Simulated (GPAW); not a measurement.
## Cost against accuracy in the optics of SiO2 (Stishovite)

How far do the settings move the optical read-outs of SiO2 (Stishovite)?

Program: GPAW 26.7.0. Level of theory: DFT, PBE, plane-wave PAW (GPAW data sets), scalar-relativistic, RPA, optical limit. Results are calculated unless marked as measured.

Report form: the programs' logs are mostly left out.

### Step 1. Set-up

The structure is tetragonal, space group P4_2/mnm (No. 136). The conventional cell has a = 4.177 Å, b = 4.177 Å, c = 2.665 Å, α = 90.00°, β = 90.00°, γ = 90.00°. Si has 6 O at 1.76 to 1.81 Å nearest. O has 3 Si at 1.76 to 1.81 Å nearest. Farther neighbours and most contacts between anions are not listed.

Structure file:

```cif
data_structure
_symmetry_space_group_name_H-M 'P4_2/mnm'
_symmetry_Int_Tables_number 136
_cell_length_a 4.1773
_cell_length_b 4.1773
_cell_length_c 2.6652
_cell_angle_alpha 90.000
_cell_angle_beta 90.000
_cell_angle_gamma 90.000
_cell_volume 46.51
loop_
_atom_site_label
_atom_site_type_symbol
_atom_site_symmetry_multiplicity
_atom_site_Wyckoff_symbol
_atom_site_fract_x
_atom_site_fract_y
_atom_site_fract_z
_atom_site_occupancy
Si1 Si 2 a 0.50000 0.50000 0.50000 1
O1 O 4 f 0.80590 0.19410 0.50000 1
```

### Step 2. Bands for the response

At the fixed density, many empty bands are solved on the mesh of the response, since the spectrum sums over them.

This step: DFT, PBE, plane-wave PAW (GPAW data sets), scalar-relativistic, bands at fixed density (GPAW 26.7.0).

Input file nscf.py:

```python
from ase.dft.bandgap import bandgap
from gpaw import GPAW, FermiDirac

calc = GPAW('gs.gpw').fixed_density(kpts={'size': (8, 8, 12), 'gamma': True}, nbands=49, convergence={'bands': 43},
                                    occupations=FermiDirac(0.001), txt='nscf.txt')
print('gap (eV)', bandgap(calc, output=None)[0])
print('direct gap (eV)', bandgap(calc, direct=True, output=None)[0])
print('top band over the Fermi level (eV)', min(calc.get_eigenvalues(kpt=k)[42] for k in range(len(calc.get_ibz_k_points()))) - calc.get_fermi_level())
calc.write('full.gpw', mode='all')
```

The run is started by

```console
$ OMP_NUM_THREADS=1 python nscf.py
```

Elapsed: 3.5 min, on 1 thread of Arm Neoverse V1, shared host; peak memory 0.36 GiB.

This step gave:

| Item | Value |
| --- | --- |
| gap on the k-mesh | 5.661 eV |
| direct gap on the mesh | 5.661 eV |

### Step 3. Dielectric function, RPA

Transitions between filled and empty bands, summed over the zone, give the optical response, so mesh, band count and broadening shape it.

The induced potential is part of this response.

This step: DFT, PBE, plane-wave PAW (GPAW data sets), scalar-relativistic, RPA, optical limit (GPAW 26.7.0).

Input file df.py:

```python
from gpaw.response.df import DielectricFunction

df = DielectricFunction('full.gpw', frequencies={'type': 'nonlinear', 'domega0': 0.03, 'omega2': 8},
                        ecut=70,
                        eta=0.12,
                        nbands=43,
                        txt='df.txt')
for direction in ['x', 'z']:
    df.get_dielectric_function(xc='RPA', direction=direction, filename=f'df_{direction}.csv')
```

The run is started by

```console
$ OMP_NUM_THREADS=1 python df.py
```

The job ended after 33 s (1 thread; peak memory 0.31 GiB).

Numbers from this step:

* electronic dielectric constant ε∞, mean over x, y and z (by symmetry where fewer were run): 3.260

Values under the direct gap are tails of Lorentzian lines. Im ε against photon energy; read off at these points:

```
photon energy (eV)    E ∥ x    E ∥ z
             0.000        0        0
             0.250   7.5e-4   7.6e-4
             0.500  0.00150  0.00153
             0.750  0.00225  0.00231
             1.000  0.00303  0.00310
             1.250  0.00382  0.00390
             1.500  0.00464  0.00473
             1.750  0.00549  0.00558
             2.000  0.00637  0.00646
             2.250  0.00730  0.00737
             2.500  0.00829  0.00833
             2.750  0.00934  0.00934
             3.000   0.0105   0.0104
             3.250   0.0117   0.0115
             3.500   0.0130   0.0128
             3.750   0.0145   0.0141
             4.000   0.0162   0.0155
             4.250   0.0181   0.0170
             4.500   0.0202   0.0187
             4.750   0.0228   0.0206
             5.000   0.0259   0.0227
             5.250   0.0297   0.0250
             5.500   0.0349   0.0277
             5.750   0.0429   0.0308
             6.000   0.0599   0.0345
             6.250   0.0932   0.0393
             6.500    0.190   0.0454
             6.750    0.292   0.0520
             7.000    0.425   0.0640
             7.250    0.565   0.0971
             7.500    0.710    0.142
             7.750    0.631    0.197
             8.000    0.677    0.256
             8.250    0.759    0.467
             8.500    0.843    0.690
             8.750     1.05    0.817
             9.000     1.16     1.19
             9.250     1.65     1.31
             9.500     1.98     1.01
             9.750     2.17     1.61
            10.000     2.28     1.95
            10.250     2.47     2.43
            10.500     2.64     2.80
            10.750     2.31     2.48
            11.000     2.14     2.83
            11.250     2.47     3.65
            11.500     2.72     4.55
            11.750     3.25     5.77
            12.000     3.97     6.16
            12.250     4.44     7.72
            12.342     4.50     8.26
            12.423     4.33     8.48
            12.500     4.23     8.16
            12.750     4.39     7.04
            13.000     3.93     6.85
            13.250     4.01     6.76
            13.500     4.14     5.25
            13.750     4.17     4.57
```

The Im ε (E ∥ x) has a distinct peak at 12.3 eV. 

### Step 4. Scissors of 0.25 eV

The gap is opened by hand; the transitions move up and the static response falls.

Edit df.py of step 3 so:

```diff
@@ -6,2 +6,3 @@
                         nbands=43,
+                        eshift=0.25,
                         txt='df.txt')
```

The run is started by

```console
$ OMP_NUM_THREADS=1 python df.py
```

It took 33 s on 1 thread; peak memory 0.31 GiB.

This step gave:

* electronic dielectric constant ε∞, mean over x, y and z (by symmetry where fewer were run): 3.222

The runs together, line E ∥ x. The Im ε, E ∥ x by photon energy; read off at these points:

```
photon energy (eV)  base run  scissors of 0.25 eV
              0.00         0                    0
              0.50   0.00150              0.00140
              1.00   0.00303              0.00284
              1.50   0.00464              0.00434
              2.00   0.00637              0.00595
              2.50   0.00829              0.00773
              3.00    0.0105              0.00973
              3.50    0.0130               0.0120
              4.00    0.0162               0.0148
              4.50    0.0202               0.0184
              5.00    0.0259               0.0230
              5.50    0.0349               0.0300
              6.00    0.0599               0.0431
              6.50     0.190               0.0929
              7.00     0.425                0.293
              7.50     0.710                0.567
              8.00     0.677                0.631
              8.50     0.843                0.759
              9.00      1.16                 1.05
              9.50      1.98                 1.66
             10.00      2.28                 2.17
             10.50      2.64                 2.48
             11.00      2.14                 2.31
             11.50      2.72                 2.47
             12.00      3.97                 3.24
             12.34      4.50                 4.14
             12.50      4.23                 4.44
             12.59      4.26                 4.50
             13.00      3.93                 4.39
             13.50      4.14                 4.01
```

ε∞ goes from 3.26 to 3.22, at about the same cost with the bands' step included (this step alone took 33 s, against 33 s).

The Im ε, E ∥ x (base run) has a distinct peak at 12.3 eV. 

### Step 5. Scissors of 0.5 eV

Edit df.py of step 4 so:

```diff
@@ -6,3 +6,3 @@
                         nbands=43,
-                        eshift=0.25,
+                        eshift=0.5,
                         txt='df.txt')
```

The run is started by

```console
$ OMP_NUM_THREADS=1 python df.py
```

Wall time 33 s (1 thread); peak memory 0.31 GiB.

Read-outs, printed or worked out from the files:

```
electronic dielectric constant ε∞, mean over x, y and z (by symmetry where fewer were run) : 3.184
```

The runs together, line E ∥ x. Table of Im ε, E ∥ x by photon energy; read off at these points:

```
photon energy (eV)  base run  scissors of 0.5 eV
              0.00         0                   0
              0.50   0.00150             0.00132
              1.00   0.00303             0.00266
              1.50   0.00464             0.00407
              2.00   0.00637             0.00557
              2.50   0.00829             0.00722
              3.00    0.0105             0.00906
              3.50    0.0130              0.0112
              4.00    0.0162              0.0137
              4.50    0.0202              0.0168
              5.00    0.0259              0.0208
              5.50    0.0349              0.0263
              6.00    0.0599              0.0354
              6.50     0.190              0.0604
              7.00     0.425               0.189
              7.50     0.710               0.423
              8.00     0.677               0.696
              8.50     0.843               0.677
              9.00      1.16               0.844
              9.50      1.98                1.16
             10.00      2.28                1.97
             10.50      2.64                2.28
             11.00      2.14                2.64
             11.50      2.72                2.15
             12.00      3.97                2.73
             12.34      4.50                3.38
             12.50      4.23                3.97
             12.83      4.29                4.51
             13.00      3.93                4.23
             13.50      4.14                3.94
```

ε∞ goes from 3.26 to 3.18, at about the same cost with the bands' step included (this step alone took 33 s, against 33 s).

The Im ε, E ∥ x (base run) has a distinct peak at 12.3 eV. 

### Step 6. Scissors of 0.75 eV

Edit df.py of step 5 so:

```diff
@@ -6,3 +6,3 @@
                         nbands=43,
-                        eshift=0.5,
+                        eshift=0.75,
                         txt='df.txt')
```

The run is started by

```console
$ OMP_NUM_THREADS=1 python df.py
```

It took 33 s on 1 thread; peak memory 0.31 GiB.

This step gave:

- electronic dielectric constant ε∞, mean over x, y and z (by symmetry where fewer were run): 3.149
- main peak of Im epsilon, first axis: 13.07 eV

The runs together, line E ∥ x. Im ε, E ∥ x against photon energy; read off at these points:

```
photon energy (eV)  base run  scissors of 0.75 eV
              0.00         0                    0
              0.50   0.00150              0.00124
              1.00   0.00303              0.00251
              1.50   0.00464              0.00383
              2.00   0.00637              0.00523
              2.50   0.00829              0.00676
              3.00    0.0105              0.00846
              3.50    0.0130               0.0104
              4.00    0.0162               0.0127
              4.50    0.0202               0.0154
              5.00    0.0259               0.0189
              5.50    0.0349               0.0235
              6.00    0.0599               0.0304
              6.50     0.190               0.0435
              7.00     0.425               0.0937
              7.50     0.710                0.294
              8.00     0.677                0.568
              8.50     0.843                0.633
              9.00      1.16                0.758
              9.50      1.98                 1.05
             10.00      2.28                 1.65
             10.50      2.64                 2.17
             11.00      2.14                 2.48
             11.50      2.72                 2.31
             12.00      3.97                 2.47
             12.34      4.50                 2.80
             12.50      4.23                 3.25
             13.00      3.93                 4.44
             13.08      3.87                 4.50
             13.50      4.14                 4.39
```

ε∞ goes from 3.26 to 3.15, at about the same cost with the bands' step included (this step alone took 33 s, against 33 s).

The Im ε, E ∥ x (base run) has a distinct peak at 12.3 eV. 

### Step 7. Scissors of 1 eV

A scissors shift moves all empty bands up rigidly, as a cheap stand-in for the quasiparticle correction.

Edit df.py of step 6 so:

```diff
@@ -6,3 +6,3 @@
                         nbands=43,
-                        eshift=0.75,
+                        eshift=1,
                         txt='df.txt')
```

The run is started by

```console
$ OMP_NUM_THREADS=1 python df.py
```

Wall time 33 s (1 thread); peak memory 0.31 GiB.

This step gave:

```
electronic dielectric constant ε∞, mean over x, y and z (by symmetry where fewer were run) : 3.114
```

The runs together, line E ∥ x. Table of Im ε, E ∥ x by photon energy; read off at these points:

```
photon energy (eV)  base run  scissors of 1 eV
              0.00         0                 0
              0.50   0.00150           0.00117
              1.00   0.00303           0.00236
              1.50   0.00464           0.00360
              2.00   0.00637           0.00492
              2.50   0.00829           0.00634
              3.00    0.0105           0.00791
              3.50    0.0130           0.00969
              4.00    0.0162            0.0118
              4.50    0.0202            0.0142
              5.00    0.0259            0.0173
              5.50    0.0349            0.0212
              6.00    0.0599            0.0268
              6.50     0.190            0.0358
              7.00     0.425            0.0607
              7.50     0.710             0.191
              8.00     0.677             0.426
              8.50     0.843             0.697
              9.00      1.16             0.679
              9.50      1.98             0.848
             10.00      2.28              1.16
             10.50      2.64              1.96
             11.00      2.14              2.28
             11.50      2.72              2.63
             12.00      3.97              2.15
             12.34      4.50              2.68
             12.50      4.23              2.72
             13.00      3.93              3.97
             13.34      4.14              4.50
             13.50      4.14              4.25
```

ε∞ goes from 3.26 to 3.11, at about the same cost with the bands' step included (this step alone took 33 s, against 33 s).

The Im ε, E ∥ x (base run) has a distinct peak at 12.3 eV. 

### Step 8. Scissors of 1.5 eV

Edit df.py of step 7 so:

```diff
@@ -6,3 +6,3 @@
                         nbands=43,
-                        eshift=1,
+                        eshift=1.5,
                         txt='df.txt')
```

The run is started by

```console
$ OMP_NUM_THREADS=1 python df.py
```

It took 32 s on 1 thread; peak memory 0.31 GiB.

Numbers from this step:

```
electronic dielectric constant ε∞, mean over x, y and z (by symmetry where fewer were run) : 3.048
```

The runs together, line E ∥ x. Table of Im ε, E ∥ x by photon energy; read off at these points:

```
photon energy (eV)  base run  scissors of 1.5 eV
              0.00         0                   0
              0.50   0.00150             0.00104
              1.00   0.00303             0.00211
              1.50   0.00464             0.00321
              2.00   0.00637             0.00437
              2.50   0.00829             0.00561
              3.00    0.0105             0.00697
              3.50    0.0130             0.00849
              4.00    0.0162              0.0102
              4.50    0.0202              0.0122
              5.00    0.0259              0.0147
              5.50    0.0349              0.0177
              6.00    0.0599              0.0216
              6.50     0.190              0.0271
              7.00     0.425              0.0361
              7.50     0.710              0.0610
              8.00     0.677               0.189
              8.50     0.843               0.426
              9.00      1.16               0.693
              9.50      1.98               0.677
             10.00      2.28               0.844
             10.50      2.64                1.16
             11.00      2.14                1.96
             11.50      2.72                2.28
             12.00      3.97                2.64
             12.34      4.50                2.15
             12.50      4.23                2.14
             13.00      3.93                2.72
             13.50      4.14                3.96
             13.86      4.48                4.49
```

ε∞ goes from 3.26 to 3.05, at about the same cost with the bands' step included (this step alone took 32 s, against 33 s).

The Im ε, E ∥ x (base run) has a distinct peak at 12.3 eV. 

### Step 9. Cost and result

Times include the step that made the bands; memory is that of the last step alone.

Times are for 1 thread of Arm Neoverse V1, shared host. Results by setting:

```
no.                       run  electronic dielectric constant ε∞, mean over x, y and z (by symmetry where fewer were run)   time  memory (GiB)
  1  dielectric function, RPA                                                                                       3.260  4 min          0.31
  2       scissors of 0.25 eV                                                                                       3.222  4 min          0.31
  3        scissors of 0.5 eV                                                                                       3.184  4 min          0.31
  4       scissors of 0.75 eV                                                                                       3.149  4 min          0.31
  5          scissors of 1 eV                                                                                       3.114  4 min          0.31
  6        scissors of 1.5 eV                                                                                       3.048  4 min          0.31
```

### Step 10. What came out

- electronic dielectric constant ε∞, mean over x, y and z (by symmetry where fewer were run) (RPA): 3.26

**Reading.** ε∞ moves most in “scissors of 1.5 eV” (-7 %), “scissors of 1 eV” (-5 %) and “scissors of 0.75 eV” (-3 %). On the mesh the gap is 5.66 eV and the least direct gap 5.66 eV. Across the runs of step 9 the electronic dielectric constant ε∞, mean over x, y and z (by symmetry where fewer were run) runs from 3.05 (scissors of 1.5 eV) to 3.26 (dielectric function, RPA). Excitons and phonon-assisted transitions are missing; PBE gaps are as a rule too small, which pulls the onset down and ε∞ up. The sum runs over mesh points, so small or evenly spaced maxima can still be ripples of the mesh. In this version of GPAW the matrix elements of the optical limit are incomplete, which can lower ε − 1 by up to a tenth where first-row anions or d states rule, and shift it by more in d metals.

[Machine, clock and banner lines and Python warnings are left out of the logs.]

[Logs are printed without paths, hosts, clocks, repeated set-up lines and the standing remarks that a program may print on its own settings, such as how far it seeks lower states.]

[Hosts, paths, dates, database ids (printed as entryN), source tags and the programs' standing remarks are cut or masked in the printed files.]
